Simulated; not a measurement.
# Bands, cutoff and cost in G0W0 for NaNbO3 (Lueshite)

How do accuracy and time trade against each other in G0W0 on NaNbO3 (Lueshite)?

Program: an electronic-structure code. Level of theory: G0W0 on LDA, plane waves, PAW. Results are calculated unless marked as measured.

The database entry behind the starting cell is an old determination (1925), so it need not match the best structure at ambient conditions.

## 1. The structure

It takes space group Pm-3m (No. 221, cubic). Conventional cell: a = 3.906 Å, b = 3.906 Å, c = 3.906 Å, α = 90.00°, β = 90.00°, γ = 90.00°. Nearest to Na lie 12 O at 2.76 Å. Nearest to Nb lie 6 O at 1.95 Å. Nearest to O lie 2 Nb at 1.95 Å and 4 Na at 2.76 Å. Farther neighbours and most contacts between anions are not listed.

Structure file:

```cif
data_structure
_symmetry_space_group_name_H-M 'Pm-3m'
_symmetry_Int_Tables_number 221
_cell_length_a 3.9060
_cell_length_b 3.9060
_cell_length_c 3.9060
_cell_angle_alpha 90.000
_cell_angle_beta 90.000
_cell_angle_gamma 90.000
_cell_volume 59.59
loop_
_atom_site_label
_atom_site_type_symbol
_atom_site_symmetry_multiplicity
_atom_site_Wyckoff_symbol
_atom_site_fract_x
_atom_site_fract_y
_atom_site_fract_z
_atom_site_occupancy
Na1 Na 1 a 0.00000 0.00000 0.00000 1
Nb1 Nb 1 b 0.50000 0.50000 0.50000 1
O1 O 3 c 0.50000 0.50000 0.00000 1
```

The cell and positions come from the Crystallography Open Database and are kept as given unless a step says otherwise. The default PAW set here is soft_2. Its files were made with PBE.

## 2. 77 empty bands, screening to 69 eV

Now the one-shot GW correction: screening in the RPA, then the self-energy of the levels asked for.

input.yaml reads:

```yaml
crystal:
  lattice:
    - [3.906, 0.0, 0.0]
    - [0.0, 3.906, 0.0]
    - [0.0, 0.0, 3.906]
  atoms:
    - { symbol: Na, position: [0.0, 0.0, 0.0] }
    - { symbol: Nb, position: [0.5, 0.5, 0.5] }
    - { symbol: O, position: [0.5, 0.5, 0.0] }
    - { symbol: O, position: [0.0, 0.5, 0.5] }
    - { symbol: O, position: [0.5, 0.0, 0.5] }
kpoints:
  mp_grid: { grid: [4, 4, 4] }
hamiltonian:
  xc: lda
scf:
  occupations: { method: fixed }
gw:
  n_empty_bands: 77
  ecut_chi: 69
  qp_bands: [v2, c2]
  qp_kpoints: band_edges
  screening: { model: contour_deformation }
```

Run with:

```console
$ dft run input.yaml --threads 2 --pin off --max-ram 92160MiB --backend cuda --events-out ev --progress --plain --runs-dir out --devices 1 --max-vram 13GiB  # rebuilt from the run's record
```

Numbers of over 12 decimals in the logs are rounded to 6 here.

Log:

```text
GPUs: using 1 of 1 available (devices: 1).
Engine: dft, x86_64-unknown-linux-gnu
Pseudopotentials: kind: paw
Pseudopotential: Na, paw, valence charge 9, recommended cutoff 420 eV (normal), Na.paw
Pseudopotential: Nb, paw, valence charge 13, recommended cutoff 420 eV (normal), Nb.paw
Pseudopotential: O, paw, valence charge 6, recommended cutoff 420 eV (normal), O.paw
Functional definition: SPW92
  exchange = slater_x
  correlation = pw_c
device memory: the entry about to start is reckoned to put 0.6 GiB on a device that reports 58.0 GiB free (of which the cap on the GPU budget leaves the run 13.0 GiB)
GPU FFT provider: cuFFT
GPU libraries: cuBLAS 13.8.2, cuFFT 12.4.0, cuSOLVER 12.3.4
Crystal: 5 atoms, lattice volume = 59.593 Å³
Basis set: ecut = 420 eV, 1189 PW (Γ)
Bands: 25, of which v1, the nominal top of the filled ones, is band 20 counted from 1 (19 counted from 0)
Symmetry: 48 space group operations
Space group: Pm-3m (ITA 221), of the structure as read, at distance tolerance 3.9e-5 Å
k-points: 10 of 64
Non-local potential: Na, projectors of the file, l = 0: 3, l = 1: 2, l = 2: 1
Non-local potential: Nb, projectors of the file, l = 0: 3, l = 1: 2, l = 2: 2, l = 3: 1
Non-local potential: O, projectors of the file, l = 0: 2, l = 1: 2, l = 2: 1
PAW form: soft (Blöchl's): semilocal exchange-correlation on the pseudo side does not see the compensation charge
PAW frozen core: Na, regenerated for the run's functional, and the local potential with it (the file was generated under x = pbe(κ = 0.804, μ = 0.219515), c = pbe(β = 0.066725))
PAW frozen core: Nb, regenerated for the run's functional, and the local potential with it (the file was generated under x = pbe(κ = 0.804, μ = 0.219515), c = pbe(β = 0.066725))
PAW frozen core: O, regenerated for the run's functional, and the local potential with it (the file was generated under x = pbe(κ = 0.804, μ = 0.219515), c = pbe(β = 0.066725))
PAW one-centre angular grid: Na, 110 points (default); XC on 64 Gauss nodes
PAW one-centre angular grid: Nb, 590 points (default); XC on 64 Gauss nodes
PAW one-centre angular grid: O, 110 points (default); XC on 64 Gauss nodes
Initial density: superposition of atomic densities (neutral atoms: chi_scale 0, normalization atom), corrected by the library's trained network
Initial wavefunctions: pseudopotential atomic-orbital guess
GPU buffer pool allocated for 19683 grid points (all kernels)
GPU transforms: local potential and band sums: pruned to the plane-wave sphere, on 25×27×27
Functional: x = slater, c = lda
SCF iter   1: F=—  HF=-7580.148028 eV  |F-HF|=—  |Δ(HF+E_count)|=         —  Δρ=1.75e-2  dr2=1.62e-1  ethr=1.77e-3  ⟨swp⟩=4.4  Hψ=1048  notcnv=0  defer=21
preconditioner: auto → Resta (q_TF=auto, 2.553 Å⁻¹)  ε∞=4.2  [insulator: Δε(μ)=1.407 eV  Ē_g=14.673 eV  n_scr=18 (ndim 8)  ℏωp=26.3 eV  f_vac=0.037  ε∞_Penn≈4.2]
SCF iter   2: F=—  HF=-7580.110831 eV  |F-HF|=—  |Δ(HF+E_count)|=   3.72e-2  Δρ=6.20e-3  dr2=1.65e-2  ethr=4.06e-4  ⟨swp⟩=2.1  Hψ=438  notcnv=0  defer=24
SCF iter   3: F=—  HF=-7580.106960 eV  |F-HF|=—  |Δ(HF+E_count)|=   3.87e-3  Δρ=2.37e-3  dr2=3.00e-3  ethr=4.13e-5  ⟨swp⟩=2.0  Hψ=365  notcnv=0  defer=24
SCF iter   4: F=—  HF=-7580.105952 eV  |F-HF|=—  |Δ(HF+E_count)|=   1.01e-3  Δρ=5.26e-4  dr2=1.81e-4  ethr=7.50e-6  ⟨swp⟩=2.0  Hψ=345  notcnv=0  defer=25
SCF iter   5: F=—  HF=-7580.105893 eV  |F-HF|=—  |Δ(HF+E_count)|=   5.91e-5  Δρ=1.27e-4  dr2=1.55e-5  ethr=4.53e-7  ⟨swp⟩=2.4  Hψ=379  notcnv=0  defer=12
SCF iter   6: F=—  HF=-7580.105888 eV  |F-HF|=—  |Δ(HF+E_count)|=   4.35e-6  Δρ=3.38e-5  dr2=7.29e-7  ethr=3.88e-8  ⟨swp⟩=2.1  Hψ=361  notcnv=0  defer=10
SCF iter   7: F=-7580.105888 eV  HF=-7580.105888 eV  |F-HF|=1.04e-9  |Δ(HF+E_count)|=   1.91e-7  Δρ=4.74e-6  dr2=1.37e-8  ethr=2.50e-10  ⟨swp⟩=7.3  Hψ=775  notcnv=0
SCF 1 converged in 7 iterations: F = -7580.105888 eV  dr2 = 1.37e-8
  greatest PAW one-centre occupation: 0.999 electrons in one spin orbital (limit 2), on the Na atom at site 0 (counted from 0), in its partial waves of l = 0
device memory: the entry about to start is reckoned to put 0.7 GiB on a device that reports 58.0 GiB free (of which the cap on the GPU budget leaves the run 13.0 GiB)
NSCF: frozen V_eff on 10 k-points, pencils in batches of 32, up to order 100
the band table was solved once the SCF had ended and its energy, with any forces and stress, was formed, with the checks that follow a solve (1078 applications of the Hamiltonian). They found nothing against the state; the energy, forces and stress were not computed again (output.eigenvalues in the input reference)
device memory: the entry about to start is reckoned to put 1.1 GiB on a device that reports 58.2 GiB free (of which the cap on the GPU budget leaves the run 13.0 GiB)
NSCF: frozen V_eff on 10 k-points
G₀W₀ screening: q 1/10
[... further progress lines ...]
SCF converged after 7 iterations
Free energy (F): -7580.105888 eV
Harris-Foulkes:  -7580.105888 eV  (|F-HF|=1.04e-9)
Internal energy: -7580.105888 eV  (E = F + TS)
E sigma→0 (E₀):  -7580.105888 eV
Fermi energy:    7.461454 eV
--- Per-component energies (eV) ---
  E_band       = -370.339530
  E_kinetic    = 1042.095548
  E_local      = -3097.783658  (includes V_loc(G=0)·N_el)
  E_nonlocal   = 384.339489
  E_hartree    = 1052.339446
  E_xc         = -431.503835
  E_vxc        = -543.766020  (∫ρ·V_xc dr)
  E_paw        = -3649.674347  (= ΣΔE_a)
  E_vpaw       = -259.906918  (= ΣTr[D̂ρ^β])
  E_aug_tail   = 0.007500  (compensation charges beyond the density's cutoff)
  E_ewald      = -2880.783380
  E_core_change = 0.857349  (= ΣΔE_core)
  E_smearing   = -0.000000  (= −TS)
  E_closure    = -0.000000  (closes the sum)
  Σ components = -7580.105888   (vs F -7580.105888, Δ=0.00e0)
--- Band table (eV; the first three rows and the last of 10) ---
  k-point 0: bands = [... 16 lower, 6.2798, 6.7086, 6.7086, 6.7086, 9.1125, 9.1125, 9.1125, 12.1774, ... 1 higher]
  k-point 1: bands = [... 16 lower, 5.6114, 6.0734, 6.6229, 6.6229, 9.1556, 10.6801, 10.6801, 13.2166, ... 1 higher]
  k-point 2: bands = [... 16 lower, 5.3518, 5.8791, 6.6168, 6.6168, 9.1996, 12.0141, 12.0141, 13.6171, ... 1 higher]
  k-point 9: bands = [... 16 lower, 2.8458, 7.4615, 7.4615, 7.4615, 13.2990, 13.2990, 13.2990, 14.6341, ... 1 higher]
--- G₀W₀: contour deformation, 6 samples at zero and on the imaginary axis and 2 off it, 64 q-points, 77 empty bands' worth ---
  eigenvalues of the whole cell's RPA ε∞ on this k-mesh (on a slab, of 1 + 4πα/V) = 6.8510, 6.8510, 6.8510; static W/v taken at q = 0 is 0.145965
  bands read: the sum over 97 bands ends inside a degenerate multiplet in 4 slots, whose members it reads at an even weight; the widest, k=0: bands 96 to 98 (counted from 1) at 2/3 each
  gw.qp_kpoints: band_edges: 7 of 10 stored k-points solved, in 1 pass; an edge of the gap read off the rows below is read off those points alone
    valence top: of the k-points left out ik 4 came nearest to being solved in a further pass, in band 20 (counted from 1, as in the quasiparticle table): it holds the edge there only if its correction is more favourable than any solved in that band by at least 0.589 eV; those differ by 0.066 eV
    conduction bottom: of the k-points left out ik 3 came nearest to being solved in a further pass, in band 21 (counted from 1, as in the quasiparticle table): it holds the edge there only if its correction is more favourable than any solved in that band by at least 1.516 eV; those differ by 0.124 eV
    ik  band        ε_KS         Σx   Σc(E_QP)       V_xc       Z   E_QP_lin       E_QP  E_QP is
     0    19      6.7086   -26.8681     4.9399   -21.9981  0.7295     6.7785     6.7786  root
     0    20      6.7086   -26.8681     4.9399   -21.9981  0.7295     6.7785     6.7786  root
     0    21      9.1125   -12.6760    -4.6952   -18.7388  0.7778    10.5186    10.4800  root
     0    22      9.1125   -12.6760    -4.6952   -18.7388  0.7778    10.5186    10.4800  root
     1    19      6.6229   -26.6692     4.9384   -21.7824  0.7271     6.6744     6.6744  root
     1    20      6.6229   -26.6692     4.9384   -21.7824  0.7271     6.6744     6.6744  root
     1    21      9.1556   -12.7314    -4.7263   -18.8331  0.7771    10.5705    10.5310  root
     1    22     10.6801   -14.4540    -4.5286   -20.3924  0.7522    12.1392    12.0899  root
     2    19      6.6168   -26.6448     4.9545   -21.7375  0.7264     6.6639     6.6640  root
     2    20      6.6168   -26.6448     4.9545   -21.7375  0.7264     6.6639     6.6640  root
     2    21      9.1996   -12.7903    -4.7579   -18.9315  0.7763    10.6234    10.5829  root
     2    22     12.0141   -15.2457    -5.0825   -21.8057  0.7244    13.5674    13.4916  root
     5    19      6.0729   -27.5375     5.1362   -22.4011  0.7301     6.0727     6.0727  root
     5    20      7.4391   -26.0225     4.8793   -21.2007  0.7211     7.4965     7.4966  root
     5    21     12.0478   -15.2432    -5.1467   -21.8715  0.7231    13.6060    13.5294  root
     5    22     12.0478   -15.2432    -5.1467   -21.8715  0.7231    13.6060    13.5294  root
     7    19      6.6539   -24.9522     4.8433   -20.0740  0.7156     6.6189     6.6190  root
     7    20      6.9851   -25.4872     4.8883   -20.6029  0.7172     6.9892     6.9892  root
     7    21     11.4746   -13.8942    -5.1345   -20.4745  0.7440    12.9826    12.9204  root
     7    22     12.3951   -14.1409    -5.5520   -21.1604  0.7272    13.9412    13.8626  root
     8    19      6.8297   -25.2485     4.8731   -20.3600  0.7165     6.8143     6.8143  root
     8    20      7.4497   -26.0439     4.8790   -21.2239  0.7212     7.5086     7.5087  root
     8    21     12.5084   -14.4559    -5.6231   -21.5595  0.7213    14.0720    13.9889  root
     8    22     12.5084   -14.4559    -5.6231   -21.5595  0.7213    14.0720    13.9889  root
     9    19      7.4615   -26.0648     4.8793   -21.2448  0.7213     7.5207     7.5208  root
     9    20      7.4615   -26.0648     4.8793   -21.2448  0.7213     7.5207     7.5208  root
     9    21     13.2990   -14.5903    -6.2275   -22.3090  0.6994    14.8778    14.7903  root
     9    22     13.2990   -14.5903    -6.2275   -22.3090  0.6994    14.8778    14.7903  root
```

Elapsed: 4.9 s, on 1 × NVIDIA H100 80GB HBM3 (shared by 6 runs) with 2 threads of AMD EPYC 7R13 (Zen 3), shared host; peak memory 1 GiB.

In the SCF lines HF is the Harris–Foulkes energy and dr2 the Hartree energy of the density residual, in eV; the loop may stop once dr2 is under the threshold and the program's other checks hold. Hψ counts applications of the Hamiltonian.

This step gave:

* bands summed: 97
* RPA ε∞ on this mesh (eigenvalues): 6.851, 6.851, 6.851
* plane waves in the screening matrix: 81
* q-points in the mesh: 64
* G0W0 gap on the mesh: 2.959 eV
* k of the valence top: -0.5, -0.5, -0.5
* k of the conduction bottom: 0, 0, 0
* starting gap on the mesh: 1.651 eV
* Z at the valence top: 0.7213
* Z at the conduction bottom: 0.7778
* least direct G0W0 gap on the computed points: 3.701 eV

The gap on the mesh goes from 1.65 eV to 2.96 eV, a correction of +1.31 eV. Between the two edge states, bare exchange in place of the xc potential would open the gap by 10.88 eV, and correlation takes back 9.57 eV.

## 3. 219 empty bands, screening to 138 eV

Another rung: the empty bands reach about as high as the screening cutoff, so the two stay in balance.

Edit input.yaml of step 2 so:

```diff
@@ -18,4 +18,4 @@
 gw:
-  n_empty_bands: 77
-  ecut_chi: 69
+  n_empty_bands: 219
+  ecut_chi: 138
   qp_bands: [v2, c2]
```

Log:

```text
GPUs: using 1 of 1 available (devices: 1).
[...]
GPU FFT provider: cuFFT
GPU libraries: cuBLAS 13.8.2, cuFFT 12.4.0, cuSOLVER 12.3.4
Crystal: 5 atoms, lattice volume = 59.593 Å³
Basis set: ecut = 420 eV, 1189 PW (Γ)
Bands: 25, of which v1, the nominal top of the filled ones, is band 20 counted from 1 (19 counted from 0)
Symmetry: 48 space group operations
[...]
k-points: 10 of 64
[...]
GPU buffer pool allocated for 19683 grid points (all kernels)
[...]
SCF iter   1: F=—  HF=-7580.148028 eV  |F-HF|=—  |Δ(HF+E_count)|=         —  Δρ=1.75e-2  dr2=1.62e-1  ethr=1.77e-3  ⟨swp⟩=4.4  Hψ=1048  notcnv=0  defer=21
[...]
SCF iter   7: F=-7580.105888 eV  HF=-7580.105888 eV  |F-HF|=1.04e-9  |Δ(HF+E_count)|=   1.91e-7  Δρ=4.74e-6  dr2=1.37e-8  ethr=2.50e-10  ⟨swp⟩=7.3  Hψ=775  notcnv=0
SCF 1 converged in 7 iterations: F = -7580.105888 eV  dr2 = 1.37e-8
[...]
NSCF: frozen V_eff on 10 k-points, pencils in batches of 32, up to order 100
[...]
NSCF: frozen V_eff on 10 k-points
G₀W₀ screening: q 1/10
[... further progress lines ...]
SCF converged after 7 iterations
Free energy (F): -7580.105888 eV
[...]
Internal energy: -7580.105888 eV  (E = F + TS)
E sigma→0 (E₀):  -7580.105888 eV
Fermi energy:    7.461454 eV
[...]
--- Band table (eV; the first three rows and the last of 10) ---
  k-point 0: bands = [... 16 lower, 6.2798, 6.7086, 6.7086, 6.7086, 9.1125, 9.1125, 9.1125, 12.1774, ... 1 higher]
  k-point 1: bands = [... 16 lower, 5.6114, 6.0734, 6.6229, 6.6229, 9.1556, 10.6801, 10.6801, 13.2166, ... 1 higher]
  k-point 2: bands = [... 16 lower, 5.3518, 5.8791, 6.6168, 6.6168, 9.1996, 12.0141, 12.0141, 13.6171, ... 1 higher]
  k-point 9: bands = [... 16 lower, 2.8458, 7.4615, 7.4615, 7.4615, 13.2990, 13.2990, 13.2990, 14.6341, ... 1 higher]
[...]
0    19      6.7086   -26.8681     4.5754   -21.9981  0.7244     6.4122     6.4141  root
     0    20      6.7086   -26.8681     4.5754   -21.9981  0.7244     6.4122     6.4141  root
     0    21      9.1125   -12.6760    -5.0161   -18.7388  0.7732    10.1795    10.1591  root
     0    22      9.1125   -12.6760    -5.0161   -18.7388  0.7732    10.1795    10.1591  root
     1    19      6.6229   -26.6692     4.5848   -21.7824  0.7218     6.3188     6.3208  root
     1    20      6.6229   -26.6692     4.5848   -21.7824  0.7218     6.3188     6.3208  root
     1    21      9.1556   -12.7314    -5.0488   -18.8331  0.7725    10.2293    10.2085  root
     1    22     10.6801   -14.4540    -4.8832   -20.3924  0.7461    11.7607    11.7354  root
[...]
9    19      7.4615   -26.0648     4.5561   -21.2448  0.7135     7.1960     7.1975  root
     9    20      7.4615   -26.0648     4.5561   -21.2448  0.7135     7.1960     7.1975  root
     9    21     13.2990   -14.5903    -6.6047   -22.3090  0.6924    14.4543    14.4130  root
     9    22     13.2990   -14.5903    -6.6047   -22.3090  0.6924    14.4543    14.4130  root
```

Wall time 6.9 s (1 × NVIDIA H100 80GB HBM3 (shared by 6 runs) with 2 threads); peak memory 1.2 GiB; 7.4 s of CPU time.

This step gave:

```yaml
bands_summed: 239
rpa_eps_infinity_on_this_mesh_eigenvalues: 6.796, 6.796, 6.796
plane_waves_in_the_screening_matrix: 203
q_points_in_the_mesh: 64
g0w0_gap_on_the_mesh: 2.962 eV
k_of_the_valence_top: -0.5, -0.5, -0.5
k_of_the_conduction_bottom: 0, 0, 0
starting_gap_on_the_mesh: 1.651 eV
z_at_the_valence_top: 0.7135
z_at_the_conduction_bottom: 0.7732
least_direct_g0w0_gap_on_the_computed_points: 3.745 eV
```

Against the run with 4×4×4 mesh, 77 empty bands, screening to 69 eV, the gap moves by +0.002 eV.

## 4. 472 empty bands, screening to 230 eV

Edit input.yaml of step 3 so:

```diff
@@ -18,4 +18,4 @@
 gw:
-  n_empty_bands: 219
-  ecut_chi: 138
+  n_empty_bands: 472
+  ecut_chi: 230.0
   qp_bands: [v2, c2]
```

Log:

```text
GPUs: using 1 of 1 available (devices: 1).
[...]
GPU FFT provider: cuFFT
GPU libraries: cuBLAS 13.8.2, cuFFT 12.4.0, cuSOLVER 12.3.4
Crystal: 5 atoms, lattice volume = 59.593 Å³
Basis set: ecut = 420 eV, 1189 PW (Γ)
Bands: 25, of which v1, the nominal top of the filled ones, is band 20 counted from 1 (19 counted from 0)
Symmetry: 48 space group operations
[...]
k-points: 10 of 64
[...]
1    22     10.6801   -14.4540    -5.0547   -20.3924  0.7435    11.5805    11.5638  root
[...]
9    19      7.4615   -26.0648     4.3309   -21.2448  0.7091     6.9670     6.9723  root
     9    20      7.4615   -26.0648     4.3309   -21.2448  0.7091     6.9670     6.9723  root
     9    21     13.2990   -14.5903    -6.7824   -22.3090  0.6887    14.2617    14.2353  root
     9    22     13.2990   -14.5903    -6.7824   -22.3090  0.6887    14.2617    14.2353  root
[key lines of the parts left out:]
SCF converged after 7 iterations
Free energy (F): -7580.105888 eV
Fermi energy:    7.461454 eV
```

Wall time 12 s (1 × NVIDIA H100 80GB HBM3 (shared by 6 runs) with 2 threads); peak memory 1.5 GiB.

This step gave:

| Property | Result |
| --- | --- |
| bands summed | 492 |
| RPA ε∞ on this mesh (eigenvalues) | 6.777, 6.777, 6.777 |
| plane waves in the screening matrix | 461 |
| G0W0 gap on the mesh | 3.047 eV |
| k of the valence top | -0.5, -0.5, -0.5 |
| k of the conduction bottom | 0, 0, 0 |
| starting gap on the mesh | 1.651 eV |
| least direct G0W0 gap on the computed points | 3.856 eV |

Against the run with 4×4×4 mesh, 219 empty bands, screening to 138 eV, the gap moves by +0.09 eV.

[end of part 1 of 2]

[Paths, hosts, dates, memory and timing lines, banners, echoed tables and standing remarks are left out of the program output.]

[Logs are printed without paths, hosts, clocks, repeated set-up lines and the standing remarks that a program may print on its own settings, such as how far it seeks lower states.]

[Runs of the session that timed out or met a known fault of the program may be left out.]

[Cells called generated may have been cut or substituted from an entry of the Crystallography Open Database or the Materials Project.]

[Hosts, paths, dates, database ids (printed as entryN), source tags and the programs' standing remarks are cut or masked in the printed files.]
